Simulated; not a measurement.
# C_Zn in ZnO (P6_3mc), charge +1, part 2 of 2

Aim: the structure, spin and electronic states of C_Zn in ZnO (P6_3mc) with charge +1. The model is a cell of 72 host atoms with 1 Zn taken out and 1 C put in.

Plane-wave PAW DFT, r2SCAN; relaxation and single points of a defect supercell at fixed charge in a uniform background.

So far. Step 2 (Relaxing the atoms, r2SCAN): Among the atoms that came to bonding distance: O11–C38 1.43 Å (from 1.97); O35–C38 1.44 Å (from 1.97); O40–C38 1.45 Å (from 1.98).

### Step 3. Levels and charges at this geometry

Level of this step: plane-wave PAW DFT, r2SCAN; single point of a charged defect supercell on the structure relaxed with r2SCAN; PAW set soft_1.

The relaxed structure is kept and the sampling changed to a 2×2×2 shifted mesh. This run also reports how far each state near the gap is spread, and the spin density at the nuclei.

The sampling is now a 2×2×2 shifted mesh.

File qp1_M1.point/input.yaml:

```yaml
crystal:
  checkpoint: "../qp1_M1.relax.run"
  host: checkpoint
total_charge: 1
basis:
  ecutwfc: 500
  xc_grid: 2
hamiltonian:
  xc: r2scan
  pseudopotentials: { kind: paw, paw: { folder: soft_1 } }
kpoints:
  mp_grid: { grid: [2, 2, 2], shift: [0.5, 0.5, 0.5] }
magnetization:
  spin_polarized: true
  initial_magnetization: 1
  spin_locking: { lock_magnetization: hard }
scf:
  occupations: { method: fermi_dirac, width: 0.01 }
  max_iter: 80
output:
  forces: true
  eigenvalues: true
  charged_corrections:
    epsilon: [5.3, 5.3, 5.34]
    static_epsilon: [10.07, 10.07, 10.93]
    defect_position: [0.444444, 0.555556, 0.500209]
  eigenstates: { localisation: true }
  populations: true
  efg: {}
  band_densities: [{ bands: [v1, v1] }, { bands: [c1, c1] }]
  write_density: true
  write_potential: true
  volumetric_format: npy
checkpoint:
  read: "../qp1_M1.relax.run"
  write: "../qp1_M1.point.run"
  compress: false
  write_wavefunctions: false
  write_every: 100000
```

Run with:

```
> dft run input.yaml --threads 4 --pin off --max-ram 15073MiB --backend cpu --events-out ev --progress --plain --runs-dir out
```

Numbers of over 12 decimals in the logs are rounded to 6 here.

The program printed:

```text
[...]
crystal.checkpoint: the structure is that of <dir>, a `relax` run, at its step 12: its result, under r2scan at a charge of 1 e; 72 atoms read, 0 with a starting moment; crystal.structure_sha256 for this input is
[...]
Crystal: 72 atoms, lattice volume = 850.248 Å³
Basis set: ecut = 500 eV, 21561 PW (Γ), exchange–correlation on 144×144×160 points (8 copies of the dense FFT grid, shifted against one another)
Bands: 392, of which v1, the nominal top of the filled ones, is band 320 counted from 1 (319 counted from 0)
Symmetry: 1 space group operations
[...]
k-points: 4 of 8 (time reversal used)
[...]
Stability of the state it starts from, as read at its close in the collinear treatment: not read, because the mixer in use, unlike msr1, does not test its closes by its own steps (another_mixer); its run was given moments
Starting moments: Σ|m| = 1 μB on 72 of 72 sites; this step starts from the density that it was given
[...]
SCF iter  10: F=-137147.101228 eV  HF=-137147.101228 eV  |F-HF|=7.89e-9  |Δ(HF+E_count)|=   2.07e-8  Δρ=9.47e-7 (↑8.67e-7 ↓9.47e-7)  dr2=1.94e-8  dr2_τ=2.33e-10  dr2_m=4.16e-10  M=1.000 μB ∫|m|=1.025 μB  ethr=1.21e-11  ⟨swp⟩=7.0  Hψ=18114  notcnv=0
SCF 1 converged in 10 iterations: F = -137147.101228 eV  dr2 = 1.94e-8
[...]
this state was not tested for a lower state beside it, because the mixer in use, unlike msr1, does not test its closes by its own steps (another_mixer; see scf.mixing.algorithm and scf.lower_state_search)
SCF converged after 10 iterations
Magnetization: 1.0000 μB (320.0000 up, 319.0000 down)
Absolute magnetization: 1.0423 μB (∫|ρ↑−ρ↓|, with the PAW one-centre terms)
[...]
Per-site moments (μB) at R_I (Å): [(0.00154711, 0.808061), (0.00188792, 0.813316), (0.010211, 0.799937), [... 69 left out ...]
Free energy (F): -137147.101228 eV
[...]
Internal energy: -137147.101228 eV  (E = F + TS)
E sigma→0 (E₀):  -137147.101228 eV
Fermi energy:    8.924419 (↑ 9.543207, ↓ 7.698712) eV
[...]
--- Forces (eV/Å), atoms counted from 1 ---
  atom   1  Zn    -0.00513098    -0.00391543     0.00260343
  atom   2  Zn     0.01022220    -0.00509402     0.00107139
  [... 8 atoms left out ...]
  atom  11  O     -0.00955604    -0.02814269     0.00891992
  [... 1 atom left out ...]
  atom  13  Zn    -0.01757632     0.00284940     0.01026141
  [... 19 atoms left out ...]
  atom  33  Zn    -0.01327615     0.01029556    -0.01264545
  [... 1 atom left out ...]
  atom  35  O     -0.03803421     0.02198306     0.01545703
  [... 1 atom left out ...]
  atom  37  Zn     0.00144286     0.00758909     0.01014608
  atom  38  C      0.02656917     0.00742048     0.01010117
  [... 1 atom left out ...]
  atom  40  O      0.00790711    -0.02186482    -0.05465986
  atom  41  Zn    -0.00914965     0.00265867    -0.00274563
  [... 1 atom left out ...]
  atom  43  O      0.02678988     0.00593437    -0.00423152
  [... 1 atom left out ...]
  atom  45  Zn    -0.00813157    -0.00022982     0.01626338
  [... 27 atoms left out ...]
  max |Σ_I F_I| component: 2.59e-3 eV/Å
--- PAW observables at the nuclei: V_zz in 10²¹ V/m², potentials from the cell's mean, atoms counted from 1 ---
  [... 20 lines on atoms farther from the defect left out ...]
  atom  11  O  V_zz =   +15.367685   η = 0.0204   by run symmetry: allowed
            electrostatic potential = -622.833158 V   contact ρ = 2156.137967 e/Å³   contact ρ_s (e/Å³): all electrons +0.503740, valence +0.497993
  [... 2 lines on atoms farther from the defect left out ...]
  atom  13  Zn V_zz =    +6.458142   η = 0.3588   by run symmetry: allowed
[...]
atom  33  Zn V_zz =    +6.900586   η = 0.1532   by run symmetry: allowed
[...]
atom  35  O  V_zz =   +15.466682   η = 0.0225   by run symmetry: allowed
[...]
atom  37  Zn V_zz =    +6.678278   η = 0.3562   by run symmetry: allowed
[...]
atom  38  C  V_zz =    -0.126388   η = 0.9831   by run symmetry: allowed
[...]
atom  40  O  V_zz =   +15.445961   η = 0.0040   by run symmetry: allowed
[...]
atom  41  Zn V_zz =    +7.076801   η = 0.1742   by run symmetry: allowed
[...]
atom  43  O  V_zz =   +15.368433   η = 0.0202   by run symmetry: allowed
[...]
atom  45  Zn V_zz =    +6.561417   η = 0.3597   by run symmetry: allowed
[...]
F Makov-Payne    = n/a  (the rows are of the electrons' constant alone; dft place-levels tells what screens the charge)
[...]
--- Band table (eV; the first three rows and the last of 8) ---
[...]
[... further k-points left out ...]
--- Löwdin populations: 72 sites ---
  site symbol       q [e]    m [muB]
     0     Zn     10.5255     0.0125
     1     Zn     10.5317     0.0131
  [... 8 atoms left out ...]
    10      O      6.8192     0.0095
  [... 1 atom left out ...]
    12     Zn     10.5372     0.0160
  [... 19 atoms left out ...]
    32     Zn     10.5457     0.0213
  [... 1 atom left out ...]
    34      O      6.8278     0.0104
  [... 1 atom left out ...]
    36     Zn     10.5378     0.0165
    37      C      3.2030     0.0054
  [... 1 atom left out ...]
    39      O      6.8393     0.0077
    40     Zn     10.5438     0.0195
  [... 1 atom left out ...]
    42      O      6.8215     0.0095
  [... 1 atom left out ...]
    44     Zn     10.5369     0.0160
  [... 27 atoms left out ...]
  spilling = 0.009097 (of n_electrons = 639.000000)
--- Band densities, each state counted as filled ---
  window                                       electrons  max residual (eV)  cut levels
  bands: [v1, v1]                    1.000000 + 1.000000             1.8e-4           0
  bands: [c1, c1]                    1.000000 + 1.000000             2.0e-4           0
```

Elapsed: 8.8 min, on 4 threads of Arm Neoverse V1, shared host; peak memory 8.2 GiB; 34 min of CPU time.

The column dr2 measures how far the density is from self-consistency, as an energy; F and HF (Harris–Foulkes) agree once it is small.

Under r2SCAN at a 2×2×2 shifted mesh the largest force component on this structure is 0.05 eV/Å.

States next to the filling edge at the first k-point, on the run's own zero (eigenstates.tsv). The participation number counts the atoms that a state is spread over, of 72; bands count from 0.

```
spin  band  energy (eV)  occupation  participation  largest share on  share
down   313        6.300        1.00           46.6                O4   0.05
down   314        6.356        1.00           44.0               O55   0.04
down   315        6.372        1.00           45.0               O52   0.05
down   316        6.406        1.00           44.5               O39   0.06
down   317        6.498        1.00           51.6               O52   0.04
down   318        6.614        1.00           42.5               O55   0.05
down   319        9.234        0.00           67.0              Zn30   0.02
down   320        9.984        0.00           53.3              Zn14   0.04
down   321       10.149        0.00           57.6              Zn62   0.03
down   322       10.400        0.00           65.1              Zn46   0.03
down   323       10.912        0.00           52.1              Zn13   0.04
  up   314        6.339        1.00           43.9               O55   0.04
  up   315        6.355        1.00           44.9               O52   0.05
  up   316        6.389        1.00           44.6               O39   0.06
  up   317        6.480        1.00           51.7               O52   0.04
  up   318        6.597        1.00           42.5               O55   0.05
  up   319        9.182        1.00           66.2              Zn30   0.02
  up   320        9.927        0.00           52.8              Zn14   0.04
  up   321       10.104        0.00           57.3              Zn62   0.03
  up   322       10.354        0.00           64.9              Zn46   0.03
  up   323       10.863        0.00           52.0              Zn13   0.04
  up   324       10.994        0.00           55.4              Zn30   0.04
```

Valence electrons by atom (Löwdin), nearest atoms first, with the excess over far atoms of the same element, which can also hold differences between inequivalent host sites (the log counts sites from 0):

```csv
atom,distance from the centre (Å),electrons,excess
C38,0.01,3.203,-
O43,1.43,6.821,-0.486
O11,1.43,6.819,-0.488
O35,1.43,6.828,-0.480
O40,1.45,6.839,-0.468
Zn13,3.15,10.537,0.007
Zn45,3.15,10.537,0.006
Zn37,3.15,10.538,0.007
```

The atoms' spheres hold 0.43 of the 1 μB, none over 0.02 μB.

Isotropic hyperfine couplings from the contact spin densities (Fermi contact term with core polarisation, no dipolar part), the largest:

| atom | isotope | distance from the centre (Å) | contact spin density (e/Å³) | A (MHz) |
| --- | --- | --- | --- | --- |
| O51 | 17O | 4.98 | 0.695 | -62.5 |
| O27 | 17O | 4.97 | 0.685 | -61.5 |
| O59 | 17O | 4.97 | 0.683 | -61.3 |
| Zn30 | 67Zn | 3.23 | 1.27 | 52.9 |
| Zn62 | 67Zn | 3.22 | 1.26 | 52.5 |
| O35 | 17O | 1.43 | 0.582 | -52.3 |
| Zn70 | 67Zn | 3.23 | 1.23 | 51.1 |
| Zn6 | 67Zn | 3.24 | 1.22 | 50.8 |
| Zn46 | 67Zn | 3.23 | 1.17 | 48.4 |
| Zn14 | 67Zn | 3.24 | 1.16 | 48.3 |

Spin density in the ac plane at fractional y = 0.556, through the centre, with atoms of Zn and O and C within 0.45 Å of it.

Ten even steps from '_' (-0.24 × 1e-2 e/Å³) to '@' (1.96 × 1e-2 e/Å³), each cell a mean:
```
....____..............____..............____..........
......................................................
......................................................
......................................................
................::::........::::::....................
..............::::::..........::::::..................
....--++::..............................====::........
..::##@@==............==**::..........::##@@--........
....----::............**%%==............--==..........
........................::............................
..........................................__..........
....____..............::--::............______........
......................::--::..........................
..::::::::::..........................::::::::........
....::::::::..........................::::::::........
......................................::..............
..............::................::::..................
......::......::................::........::..........
....**@@==............==++::..........::%%@@--........
....==##==............**%%==..........::**##::........
......................::::............................
......................................................
......................................................
....____..............____................__..........
```
Columns run along a (9.7 Å), rows up along c (10.4 Å). Atoms in or near the plane, at fractional coordinates: Zn at (0.11, 0.00), O at (0.11, 0.19), Zn at (0.11, 0.50), O at (0.11, 0.69), Zn at (0.44, 0.00), O at (0.44, 0.18), C at (0.44, 0.50), O at (0.44, 0.64), Zn at (0.77, 0.00), O at (0.77, 0.19), Zn at (0.78, 0.50), O at (0.78, 0.69).

Valence density in the ac plane at fractional y = 0.556, through the centre, with atoms of Zn and O and C within 0.45 Å of it. It is the smooth field of the valence electrons, not physical close to the nuclei.

Values in e/Å³, 13 rows by 16 columns, each cell a mean:
```
 0  5  4  0  0  0  3  8  1  0  0  1  7  2  0  0
 0  0  0  0  0  0  0  0  0  0  0  0  0  0  0  0
 0  0  0  0  0  0  0  0  0  0  0  0  0  0  0  0
 1  3  3  0  0  0  1  1  0  0  0  1  4  2  0  0
 0  3  2  0  0  0  3  5  1  0  0  1  3  1  0  0
 0  2  2  0  0  0  1  2  1  0  0  1  3  1  0  0
 1 14 10  0  0  1  1  1  1  1  0  2 19  4  0  0
 0  1  0  0  0  1  0  0  1  1  0  0  1  0  0  0
 0  0  0  0  0  0  0  0  0  0  0  0  0  0  0  0
 0  1  1  0  0  0  1  1  0  0  0  1  2  1  0  0
 1  4  4  1  0  0  3  6  1  0  0  2  6  2  0  0
 0  1  1  0  0  0  1  1  0  0  0  0  1  0  0  0
 0 11  9  0  0  0  5 12  1  0  0  2 16  3  0  0
```
Columns run along a (9.7 Å), rows up along c (10.4 Å). Atoms in or near the plane, at fractional coordinates: Zn at (0.11, 0.00), O at (0.11, 0.19), Zn at (0.11, 0.50), O at (0.11, 0.69), Zn at (0.44, 0.00), O at (0.44, 0.18), C at (0.44, 0.50), O at (0.44, 0.64), Zn at (0.77, 0.00), O at (0.77, 0.19), Zn at (0.78, 0.50), O at (0.78, 0.69).

Electrostatic potential energy in the ac plane at fractional y = 0.556, through the centre, with atoms of Zn and O and C within 0.45 Å of it. With pseudopotentials it is smooth inside the atoms' cores, unlike the true potential.

Values in eV, 13 rows by 16 columns, each cell a mean:
```
  1 -30 -28   3  10   6 -25 -37  -8  10   9 -11 -34 -16   9  10
 11   9   9  11  11  11   8   7  10  11  11  10   8  10  11  11
  9  11  11   9   6   8  10  10   9   6   7  10  11  10   7   5
  6 -20 -17   6   2   6   6   2   8   3   5  -1 -25  -6   6   4
  9 -15 -12   9  10   9 -18 -33   0  10  10   2 -19  -3  10  10
  4 -19 -16   6  11   9  -9 -23   3  11  10  -4 -22  -8   9  11
 -7 -46 -43  -2   8   1 -27 -44  -8   5   8 -23 -49 -31   6  10
  8  -5  -4   8   9   5   4   1   6   7  10   3  -8   1  10  11
 10  11  11  10   8   9  11  11  10   9   9  10  11  11  10   9
  8  -2  -2   7  -1   5   5   0   7   0   3   5  -5   5   6   2
  7 -27 -26   7   7   8 -18 -32  -1   8   8  -6 -33  -9   9   8
 10   0   1  10  11  10   3  -4   8  11  11   7  -3   6  11  11
 -3 -41 -39  -1  10   5 -29 -42 -11  10   9 -20 -45 -26   7  11
```
Columns run along a (9.7 Å; values clipped at the 3rd and 97th percentile), rows up along c (10.4 Å). Atoms in or near the plane, at fractional coordinates: Zn at (0.11, 0.00), O at (0.11, 0.19), Zn at (0.11, 0.50), O at (0.11, 0.69), Zn at (0.44, 0.00), O at (0.44, 0.18), C at (0.44, 0.50), O at (0.44, 0.64), Zn at (0.77, 0.00), O at (0.77, 0.19), Zn at (0.78, 0.50), O at (0.78, 0.69).

From the caveats of place-levels on the r2SCAN run of this state at a 2×2×2 shifted mesh, each cut to its opening words:

- charge +1 (1 μB): how wide its charge is, is not read beside other atoms or cores, and a band state would take no correction
- charge +1 (1 μB): a band-filling correction moves a carrier to the host's band edge, which changes its energy by -0.366 eV
- charge +1 (1 μB): its alignment with the host at atomic sites is doubtful: the mean over the far sites moves by -0.0501 eV from their farther parts to their nearer, more than [...]
- charge +1 (1 μB): its displacements don't fall off away from the defect: farther atoms stand 0.021 Å off the host's places
- charge +1 (1 μB): its moments are held at its close (magnetization.spin_locking), by a field of 0.259 eV a Bohr magneton, and its energy and levels are of the state that this [...]
- charge +1 (1 μB): flagged: stability check not made

### Step 4. What came out

```json
{
 "charge": "+1",
 "total moment": "1.00 μB, locked in the input",
 "energy gained in the first finished relaxation of this state as set up": "5.59 eV, from the randomly displaced start",
 "largest displacement from the ideal sites": "0.55 Å",
 "neighbours of C38": "O 1.43, O 1.43, O 1.44, O 1.45, Zn 3.14, Zn 3.14, Zn 3.15, Zn 3.16, Zn 3.16, Zn 3.16 Å",
 "move of C38 off its site": "0.01 Å",
 "states at the filling edge": "highest filled above lowest empty"
}
```

At charge +1 the cell relaxes by 5.59 eV from its start (a figure that depends in part on that start) in its first finished relaxation; after the last one (r2SCAN) atoms stand up to 0.55 Å from the ideal sites. place-levels (r2SCAN) holds charge +1 at 1 μB, and puts (+2/+1) at 1.26 eV (with band filling) and (+1/0) at 2.57 eV (with band filling) (no change of the lowest state) above the valence top, with a gap of 1.23 eV. The energy fell by 5.587 eV from the randomly displaced start; against the sites as typed, O11 ends farthest off, by 0.55 Å, once the mean shift is taken out. Against a neutral run at the same places, place-levels reads the difference in charge as wide (3.26 Å where it is widest against the cell, wide from 1.46 Å); the carrier so read can be that of either run. Under r2SCAN at a 2×2×2 shifted mesh, the highest filled level lies above the lowest empty one, over k-points or spin channels, under a smearing of 0.01 eV. Under r2SCAN at a 2×2×2 shifted mesh, the place-levels run that reads this state adds a band-filling term of -0.37 eV, which it does where it finds carriers beyond a band edge of the host. Under r2SCAN the spin or a carrier reads as spread out; as far as it is, those hyperfine couplings shrink as the cell grows and aren't those of a centre alone. Keep in mind: r2SCAN makes the gap too small and tends to spread out bound carriers.

[Logs are printed without paths, hosts, clocks, repeated set-up lines and the standing remarks that a program may print on its own settings, such as how far it seeks lower states.]

[Hosts, paths, dates, database ids (printed as entryN), source tags and the programs' standing remarks are cut or masked in the printed files.]

[A defect's name tells the site on which it was built; relaxed atoms can leave that site.]

[For some hosts the program warned that the k-mesh of the response run may be too coarse for force constants and the static dielectric constant; such warnings are not shown here.]
